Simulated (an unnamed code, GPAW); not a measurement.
# Optical spectrum of Cu3SeI (model structure), level by level, part 2 of 2

Aim: to see which settings the spectrum of Cu3SeI (model structure) depends on. The structure is a model built here, which may or may not match a known phase. It was built so: All Ag replaced by Cu and S replaced by Se in the R3 structure of Ag3SI. The cell is first relaxed with the unnamed code.

GPAW 26.7.0; DFT, PBE, plane-wave PAW (GPAW data sets), scalar-relativistic, RPA, optical limit.

So far, electronic dielectric constant ε∞, mean over x, y and z (by symmetry where fewer were run): step 5 (dielectric function, RPA) 11.9.

## Step 8: Fewer bands (continued)

The runs together. Im ε against photon energy; read off at these points:

```
photon energy (eV)  base run  fewer bands
              0.00         0            0
              0.50     0.516        0.513
              1.00      1.62         1.61
              1.50      4.89         4.86
              2.00      5.68         5.67
              2.50      7.65         7.63
              3.00      10.8         10.8
              3.14      11.0         11.0
              3.50      10.4         10.3
              4.00      10.3         10.3
              4.50      8.94         8.92
              5.00      7.58         7.60
              5.50      7.45         7.49
              6.00      6.56            -
              6.50      5.92            -
              7.00      4.90            -
              7.50      4.05            -
              8.00      3.98            -
              8.50      3.41            -
              9.00      3.24            -
              9.50      2.83            -
             10.00      2.50            -
             10.50      2.09            -
             11.00      1.83            -
             11.50      1.56            -
             12.00      1.45            -
             12.50      1.36            -
             13.00      1.17            -
             13.50      1.07            -
             14.00     0.993            -
             14.50     0.903            -
             15.00     0.815            -
             15.50     0.764            -
             16.00     0.710            -
```

ε∞ along x goes from 11.6 to 11.3.

## Step 9: Broadening, 0.3 eV

The broadening is typed; it stands in for lifetimes and for the finite mesh, and it sets peak heights.

The input, df.py:

```python
from gpaw.response.df import DielectricFunction

df = DielectricFunction('full.gpw', frequencies={'type': 'nonlinear', 'domega0': 0.03, 'omega2': 8},
                        ecut=30,
                        eta=0.3,
                        nbands=47,
                        txt='df.txt')
for direction in ['x']:
    df.get_dielectric_function(xc='RPA', direction=direction, filename=f'df_{direction}.csv')
```

Started as:

```console
$ OMP_NUM_THREADS=1 python df.py
```

This step gave:

```
electronic dielectric constant ε∞ along x : 11.49
```

The runs together. The Im ε by photon energy; read off at these points:

```
photon energy (eV)  base run  broadening, 0.3 eV
              0.00         0                   0
              0.50     0.516               0.673
              1.00      1.62                1.89
              1.50      4.89                4.61
              2.00      5.68                5.80
              2.50      7.65                7.64
              3.00      10.8                10.1
              3.14      11.0                10.3
              3.18      11.0                10.3
              3.50      10.4                10.1
              4.00      10.3                9.81
              4.50      8.94                8.69
              5.00      7.58                7.55
              5.50      7.45                7.18
              6.00      6.56                6.50
              6.50      5.92                5.83
              7.00      4.90                4.85
              7.50      4.05                4.13
              8.00      3.98                3.94
              8.50      3.41                3.44
              9.00      3.24                3.20
              9.50      2.83                2.82
             10.00      2.50                2.48
             10.50      2.09                2.11
             11.00      1.83                1.84
             11.50      1.56                1.60
             12.00      1.45                1.47
             12.50      1.36                1.36
             13.00      1.17                1.20
             13.50      1.07                1.09
             14.00     0.993                1.00
             14.50     0.903               0.912
             15.00     0.815               0.829
             15.50     0.764               0.774
             16.00     0.710               0.723
```

ε∞ along x goes from 11.6 to 11.5.

## Step 10: Result

The series side by side:

```
no.                                       run  electronic dielectric constant ε∞ along x
  1                  dielectric function, RPA                                      11.58
  2  bootstrap kernel with scissors of 1.5 eV                                      9.115
  3                               ALDA kernel                                      11.72
  4                               fewer bands                                      11.30
  5                        broadening, 0.3 eV                                      11.49
```

## Step 11: Outcome

```yaml
electronic_dielectric_constant_eps_infinity_mean_over_x_y_and_z_by_symmetry_where_fewer_were_run_rpa: 11.9
```

**Reading.** ε∞ moves most in “bootstrap kernel with scissors of 1.5 eV, E ∥ x” (-21 %), “fewer bands, E ∥ x” (-2 %) and “ALDA kernel, E ∥ x” (+1 %). It changes by under 1 % in “broadening, 0.3 eV, E ∥ x”. On the mesh the gap is 0.64 eV and the least direct gap 0.84 eV, so on this mesh the band edges lie at different points. Across the runs of step 10 the electronic dielectric constant ε∞ along x runs from 9.11 (bootstrap kernel with scissors of 1.5 eV) to 11.7 (ALDA kernel). In the base spectrum excitons and phonon-assisted transitions are missing; PBE gaps are as a rule too small, which pulls the onset down and ε∞ up. Long-range and bootstrap kernels model the attraction of electron and hole only roughly. Spin-orbit coupling is left out although heavy atoms are present. The curves end at 16 eV, about where the summed bands run out. In this version of GPAW the matrix elements of the optical limit are incomplete, which can lower ε − 1 by up to a tenth where first-row anions or d states rule, and shift it by more in d metals. In the base run the sum runs over mesh points 0.23 Å⁻¹ apart with no interpolation, so peaks are partly noise of the mesh; over so small a direct gap single mesh points weigh heavily, so ε∞, n and their changes from run to run can be far off. Besides steps told in other documents, this task had 2 runs with a known fault of program or setting; those not told in a step above aren't shown.

[Machine, clock and banner lines and Python warnings are left out of the logs.]

[Logs are printed without paths, hosts, clocks, repeated set-up lines and the standing remarks that a program may print on its own settings, such as how far it seeks lower states.]

[Hosts, paths, dates, database ids (printed as entryN), source tags and the programs' standing remarks are cut or masked in the printed files.]
